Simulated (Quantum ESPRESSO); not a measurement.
# Band extrema and thermoelectric coefficients of TiO2, part 6 of 7

Aim: where do the bands of TiO2 have their extrema, how heavy are electrons and holes, and what Seebeck coefficient follows?

Quantum ESPRESSO 7.5; DFT PBEsol, scalar-relativistic, plane waves, GBRV ultrasoft pseudopotentials.

So far, gap on the ground-state mesh (eV): step 2 (a first look on a coarse mesh) 1.76; step 3 (relaxation) 1.79. The relaxed cell has a = 8.327 Å (conventional setting).

## 7. Search between mesh points

An extremum need not lie on a mesh point. Small steps around each candidate give slope and curvature, and a Newton step moves towards the true extremum.

The input, bands.in:

```
 &control
  verbosity = 'high'
    calculation='bands',
    prefix='x',
    outdir='./tmp',
    pseudo_dir='./pseudo',
 /
 &system
  nbnd = 66
    ibrav=0,
    nat=12,
    ntyp=2,
    ecutwfc=45.0,
    ecutrho=270.0,
    occupations='fixed',
 /
 &electrons
  diago_full_acc = .true.
  diago_thr_init = 1.0d-9
    conv_thr=1.0d-12,
    mixing_beta=0.7,
    electron_maxstep=100,
 /
ATOMIC_SPECIES
 Ti     47.8670  Ti.upf
 O      15.9990  O.upf
CELL_PARAMETERS angstrom
     0.000000000    4.163546220    4.163546220
     4.163546220    0.000000000    4.163546220
     4.163546220    4.163546220    0.000000000
ATOMIC_POSITIONS crystal
 Ti     0.625000000   0.625000000   0.125000000
 Ti     0.125000000   0.625000000   0.625000000
 Ti     0.625000000   0.125000000   0.625000000
 Ti     0.625000000   0.625000000   0.625000000
 O      0.390332907   0.390332907   0.390332907
 O      0.390332907   0.829001278   0.390332907
 O      0.390332907   0.390332907   0.829001278
 O      0.829001278   0.390332907   0.390332907
 O      0.859667093   0.859667093   0.420998722
 O      0.420998722   0.859667093   0.859667093
 O      0.859667093   0.420998722   0.859667093
 O      0.859667093   0.859667093   0.859667093
K_POINTS crystal
 19
   0.000000000  0.100000000 -0.200000000 1
   0.000000000  0.143301270 -0.156698730 1
   0.043301270  0.100000000 -0.156698730 1
   0.043301270  0.143301270 -0.200000000 1
   0.030618622  0.130618622 -0.138762756 1
  -0.030618622  0.130618622 -0.200000000 1
   0.030618622  0.161237244 -0.169381378 1
  -0.030618622  0.100000000 -0.169381378 1
   0.061237244  0.130618622 -0.169381378 1
   0.000000000  0.069381378 -0.169381378 1
   0.000000000  0.056698730 -0.243301270 1
  -0.043301270  0.100000000 -0.243301270 1
  -0.043301270  0.056698730 -0.200000000 1
  -0.030618622  0.069381378 -0.261237244 1
   0.030618622  0.069381378 -0.200000000 1
  -0.030618622  0.038762756 -0.230618622 1
   0.030618622  0.100000000 -0.230618622 1
  -0.061237244  0.069381378 -0.230618622 1
   0.000000000  0.130618622 -0.230618622 1
```

Command:

```
$ OMP_NUM_THREADS=1 mpirun -n 4 pw.x -nk 4 -in bands.in > bands.out
```

What it wrote:

```text
[banner, memory and clock lines left out]
Program PWSCF v.7.5

     Atomic positions and unit cell read from directory:
     ./tmp/x.save/

     Message from routine setup:
     using ibrav=0 with symmetry is DISCOURAGED, use correct ibrav instead

     G-vector sticks info

     bravais-lattice index     =            0
     lattice parameter (alat)  =      11.1270  a.u.
     unit-cell volume          =     974.1297 (a.u.)^3
     number of atoms/cell      =           12
     number of atomic types    =            2
     number of electrons       =        96.00
     number of Kohn-Sham states=           66
     kinetic-energy cutoff     =      45.0000  Ry
     charge density cutoff     =     270.0000  Ry
     Exchange-correlation= SLA  PW   PSX  PSC
                           (   1   4  10   8   0   0   0)

     celldm(1)=  11.126979  celldm(2)=   0.000000  celldm(3)=   0.000000
     celldm(4)=   0.000000  celldm(5)=   0.000000  celldm(6)=   0.000000

     crystal axes: (cart. coord. in units of alat)
               a(1) = (   0.000000   0.707107   0.707107 )
               a(2) = (   0.707107   0.000000   0.707107 )
               a(3) = (   0.707107   0.707107   0.000000 )

     reciprocal axes: (cart. coord. in units 2 pi/alat)
               b(1) = ( -0.707107  0.707107  0.707107 )
               b(2) = (  0.707107 -0.707107  0.707107 )
               b(3) = (  0.707107  0.707107 -0.707107 )

     PseudoPot. # 1 for Ti read from file:
     ./pseudo/Ti.upf
     Pseudo is Ultrasoft + core correction, Zval = 12.0
     Using radial grid of  851 points,  6 beta functions with:
                l(1) =   0
                l(2) =   0
                l(3) =   1
                l(4) =   1
                l(5) =   2
                l(6) =   2
     Q(r) pseudized with  6 coefficients,  rinner =    1.000   1.000   1.000
                                                       1.000   1.000

     PseudoPot. # 2 for O  read from file:
     ./pseudo/O.upf
     Pseudo is Ultrasoft + core correction, Zval =  6.0
     Using radial grid of  737 points,  5 beta functions with:
                l(1) =   0
                l(2) =   0
                l(3) =   1
                l(4) =   1
                l(5) =   2
     Q(r) pseudized with  8 coefficients,  rinner =    0.900   0.900   0.900
                                                       0.900   0.900

     atomic species   valence    mass     pseudopotential
     Ti               12.00    47.86700     Ti( 1.00)
     O                 6.00    15.99900     O ( 1.00)

     48 Sym. Ops., with inversion, found (24 have fractional translation)

   Cartesian axes

     site n.     atom                  positions (alat units)
         1        Ti     tau(   1) = (   0.5303301   0.5303301   0.8838835  )
         2        Ti     tau(   2) = (   0.8838835   0.5303301   0.5303301  )
         3        Ti     tau(   3) = (   0.5303301   0.8838835   0.5303301  )
         4        Ti     tau(   4) = (   0.8838835   0.8838835   0.8838835  )
         5        O      tau(   5) = (   0.5520141   0.5520141   0.5520141  )
         6        O      tau(   6) = (   0.8621995   0.5520141   0.8621995  )
         7        O      tau(   7) = (   0.8621995   0.8621995   0.5520141  )
         8        O      tau(   8) = (   0.5520141   0.8621995   0.8621995  )
         9        O      tau(   9) = (   0.9055675   0.9055675   1.2157529  )
        10        O      tau(  10) = (   1.2157529   0.9055675   0.9055675  )
        11        O      tau(  11) = (   0.9055675   1.2157529   0.9055675  )
        12        O      tau(  12) = (   1.2157529   1.2157529   1.2157529  )

   Crystallographic axes

     site n.     atom                  positions (cryst. coord.)
         1        Ti     tau(   1) = (  0.6250000  0.6250000  0.1250000  )
         2        Ti     tau(   2) = (  0.1250000  0.6250000  0.6250000  )
         3        Ti     tau(   3) = (  0.6250000  0.1250000  0.6250000  )
         4        Ti     tau(   4) = (  0.6250000  0.6250000  0.6250000  )
         5        O      tau(   5) = (  0.3903329  0.3903329  0.3903329  )
         6        O      tau(   6) = (  0.3903329  0.8290013  0.3903329  )
         7        O      tau(   7) = (  0.3903329  0.3903329  0.8290013  )
         8        O      tau(   8) = (  0.8290013  0.3903329  0.3903329  )
         9        O      tau(   9) = (  0.8596671  0.8596671  0.4209987  )
        10        O      tau(  10) = (  0.4209987  0.8596671  0.8596671  )
        11        O      tau(  11) = (  0.8596671  0.4209987  0.8596671  )
        12        O      tau(  12) = (  0.8596671  0.8596671  0.8596671  )

     number of k points=    19
                       cart. coord. in units 2pi/alat
        k(    1) = (  -0.0707107  -0.2121320   0.2121320), wk =   0.1052632
        k(    2) = (  -0.0094734  -0.2121320   0.2121320), wk =   0.1052632
        k(    3) = (  -0.0707107  -0.1508948   0.2121320), wk =   0.1052632
        k(    4) = (  -0.0707107  -0.2121320   0.2733693), wk =   0.1052632
        k(    5) = (  -0.0274094  -0.1688308   0.2121320), wk =   0.1052632
        k(    6) = (  -0.0274094  -0.2554333   0.2121320), wk =   0.1052632
        [...]

                       cryst. coord.
        k(    1) = (   0.0000000   0.1000000  -0.2000000), wk =   0.1052632
        k(    2) = (   0.0000000   0.1433013  -0.1566987), wk =   0.1052632
        k(    3) = (   0.0433013   0.1000000  -0.1566987), wk =   0.1052632
        k(    4) = (   0.0433013   0.1433013  -0.2000000), wk =   0.1052632
        k(    5) = (   0.0306186   0.1306186  -0.1387628), wk =   0.1052632
        k(    6) = (  -0.0306186   0.1306186  -0.2000000), wk =   0.1052632
        [...]

     Dense  grid:    72929 G-vectors     FFT dimensions: (  60,  60,  60)

     Smooth grid:    39693 G-vectors     FFT dimensions: (  48,  48,  48)

     Dynamical RAM for                 wfc:       5.00 MB

     Dynamical RAM for     wfc (w. buffer):       5.00 MB

     Dynamical RAM for           str. fact:       2.23 MB

     Dynamical RAM for           local pot:       0.00 MB

     Dynamical RAM for          nlocal pot:      13.34 MB

     Dynamical RAM for                qrad:       2.64 MB

     Dynamical RAM for          rho,v,vnew:       8.28 MB

     Dynamical RAM for           G-vectors:       4.48 MB

     Dynamical RAM for          h,s,v(r/c):       0.80 MB

     Dynamical RAM for          <psi|beta>:       0.18 MB

     Dynamical RAM for                 psi:      10.00 MB

     Dynamical RAM for                hpsi:      10.00 MB

     Dynamical RAM for                spsi:      10.00 MB

     Dynamical RAM for      wfcinit/wfcrot:      10.10 MB

     Dynamical RAM for           addusdens:      54.81 MB

     Check: negative core charge=   -0.000005

     The potential is recalculated from file :
     ./tmp/x.save/charge-density

     negative rho (up, down):  4.679E-03 0.000E+00
     Starting wfcs are   72 randomized atomic wfcs

     Band Structure Calculation
     Davidson diagonalization with overlap

     Computing kpt #:     1  of     5 on this pool

     Computing kpt #:     2  of     5 on this pool

     Computing kpt #:     3  of     5 on this pool

     Computing kpt #:     4  of     5 on this pool

     Computing kpt #:     5  of     5 on this pool

     ethr =  1.00E-09,  avg # of iterations = 33.6

     End of band structure calculation

          k =-0.0707-0.2121 0.2121 (  4951 PWs)   bands (ev):

   -49.9455 -49.8756 -49.8659 -49.8659 -26.8168 -26.5130 -26.4939 -26.4876
   -26.3282 -26.3121 -26.1917 -26.1592 -26.1457 -26.1357 -26.0859 -26.0739
   -11.3061 -10.4572 -10.3781 -10.3639  -9.9243  -9.6801  -9.6626  -9.6238
     1.2210   1.8349   1.8938   1.9859   2.2362   2.2568   2.8825   2.9801
     3.1023   3.1696   3.1798   3.2784   4.2332   4.4257   4.5160   4.6179
     4.7204   4.7362   5.0583   5.1642   5.2873   5.5208   5.8844   6.0096
     8.2275   8.2282   9.4767   9.5423   9.5957   9.8946   9.9146   9.9832
     9.9844  10.0316  10.0988  10.1820  12.5658  12.6192  12.6883  12.7426
    12.8343  12.9429

          k =-0.0095-0.2121 0.2121 (  4944 PWs)   bands (ev):

   -49.9459 -49.8752 -49.8659 -49.8659 -26.8192 -26.5159 -26.4954 -26.4881
   -26.3298 -26.3116 -26.1916 -26.1539 -26.1379 -26.1354 -26.0906 -26.0737
   -11.3134 -10.4574 -10.3851 -10.3680  -9.9130  -9.6757  -9.6495  -9.6324
     1.2066   1.8222   1.9057   1.9452   2.2317   2.2547   2.8842   2.9951
     3.1142   3.1524   3.1887   3.2851   4.2311   4.5051   4.5606   4.6216
     4.6577   4.7654   5.0237   5.1488   5.2911   5.5731   5.8472   6.0121
     8.2149   8.2151   9.4687   9.5478   9.5842   9.8972   9.9203   9.9865
     9.9872  10.0273  10.1153  10.1663  12.5662  12.6226  12.6952  12.7486
    12.8822  12.9212

          k =-0.0707-0.1509 0.2121 (  4946 PWs)   bands (ev):

[...]
12.8762  12.9646

          k =-0.0707-0.2121 0.2734 (  4949 PWs)   bands (ev):

[...]
12.7875  12.9106

     [... levels at further points cut ...]
          k =-0.0707-0.2554 0.2554 (  4954 PWs)   bands (ev):

   -49.9420 -49.8792 -49.8659 -49.8659 -26.7922 -26.5066 -26.4798 -26.4714
   -26.3289 -26.3035 -26.2272 -26.1682 -26.1618 -26.1385 -26.0945 -26.0762
   -11.2401 -10.4487 -10.3421 -10.3214  -9.9931  -9.7249  -9.6968  -9.6428
     1.3390   1.9226   2.0055   2.1172   2.2623   2.2782   2.8061   2.9245
     3.0801   3.1046   3.1709   3.3120   4.0483   4.3209   4.4275   4.6079
     4.6844   4.6885   5.0296   5.1699   5.3420   5.4311   5.8386   6.0088
     8.3521   8.3658   9.4951   9.5825   9.6496   9.8509   9.8742   9.9655
     9.9922  10.0264  10.1107  10.2123  12.5155  12.5765  12.6619  12.6653
    12.7691  12.9058

     XML data file, pseudopotentials, collected wavefunctions
```

It took 26 s on 4 MPI ranks of Arm Neoverse V1, shared host; peak memory 0.12 GiB.

## 8. Search between mesh points

The input, bands.in:

```
 &control
  verbosity = 'high'
    calculation='bands',
    prefix='x',
    outdir='./tmp',
    pseudo_dir='./pseudo',
 /
 &system
  nbnd = 66
    ibrav=0,
    nat=12,
    ntyp=2,
    ecutwfc=45.0,
    ecutrho=270.0,
    occupations='fixed',
 /
 &electrons
  diago_full_acc = .true.
  diago_thr_init = 1.0d-9
    conv_thr=1.0d-12,
    mixing_beta=0.7,
    electron_maxstep=100,
 /
ATOMIC_SPECIES
 Ti     47.8670  Ti.upf
 O      15.9990  O.upf
CELL_PARAMETERS angstrom
     0.000000000    4.163546220    4.163546220
     4.163546220    0.000000000    4.163546220
     4.163546220    4.163546220    0.000000000
ATOMIC_POSITIONS crystal
 Ti     0.625000000   0.625000000   0.125000000
 Ti     0.125000000   0.625000000   0.625000000
 Ti     0.625000000   0.125000000   0.625000000
 Ti     0.625000000   0.625000000   0.625000000
 O      0.390332907   0.390332907   0.390332907
 O      0.390332907   0.829001278   0.390332907
 O      0.390332907   0.390332907   0.829001278
 O      0.829001278   0.390332907   0.390332907
 O      0.859667093   0.859667093   0.420998722
 O      0.420998722   0.859667093   0.859667093
 O      0.859667093   0.420998722   0.859667093
 O      0.859667093   0.859667093   0.859667093
K_POINTS crystal
 19
   0.000000000  0.146828876 -0.163844585 1
   0.000000000  0.161262633 -0.149410829 1
   0.014433757  0.146828876 -0.149410829 1
   0.014433757  0.161262633 -0.163844585 1
   0.010206207  0.157035083 -0.143432171 1
  -0.010206207  0.157035083 -0.163844585 1
   0.010206207  0.167241290 -0.153638378 1
  -0.010206207  0.146828876 -0.153638378 1
   0.020412415  0.157035083 -0.153638378 1
   0.000000000  0.136622669 -0.153638378 1
   0.000000000  0.132395119 -0.178278342 1
  -0.014433757  0.146828876 -0.178278342 1
  -0.014433757  0.132395119 -0.163844585 1
  -0.010206207  0.136622669 -0.184257000 1
   0.010206207  0.136622669 -0.163844585 1
  -0.010206207  0.126416461 -0.174050793 1
   0.010206207  0.146828876 -0.174050793 1
  -0.020412415  0.136622669 -0.174050793 1
   0.000000000  0.157035083 -0.174050793 1
```

What it wrote:

```text
[banner, memory and clock lines left out]
Program PWSCF v.7.5

     Atomic positions and unit cell read from directory:
     ./tmp/x.save/

     Message from routine setup:
     using ibrav=0 with symmetry is DISCOURAGED, use correct ibrav instead

     G-vector sticks info

     bravais-lattice index     =            0
     lattice parameter (alat)  =      11.1270  a.u.
     unit-cell volume          =     974.1297 (a.u.)^3
     number of atoms/cell      =           12
     number of atomic types    =            2
     number of electrons       =        96.00
[...]
k = 0.0084-0.2197 0.2197 (  4947 PWs)   bands (ev):

[...]
12.8724  12.9098

          k =-0.0120-0.1993 0.2197 (  4944 PWs)   bands (ev):

[...]
12.8840  12.9252

          k =-0.0120-0.2197 0.2401 (  4949 PWs)   bands (ev):

[...]
12.8560  12.8952

     [... levels at further points cut ...]
          k =-0.0120-0.2341 0.2341 (  4949 PWs)   bands (ev):

[...]
8.2800   8.2876   9.4782   9.5673   9.6134   9.8762   9.9002   9.9778
     9.9915  10.0236  10.1203  10.1829  12.5398  12.6013  12.6813  12.7070
    12.8506  12.8894

     XML data file, pseudopotentials, collected wavefunctions
```

Elapsed: 26 s, on 4 MPI ranks; peak memory 0.12 GiB; 1.7 min of CPU time.

(Part 6 of 7 ends here.)

[Launcher and loader lines and one remark on files are left out of these logs.]

[Logs are printed without paths, hosts, clocks, repeated set-up lines and the standing remarks that a program may print on its own settings, such as how far it seeks lower states.]

[Hosts, paths, dates, database ids (printed as entryN), source tags and the programs' standing remarks are cut or masked in the printed files.]
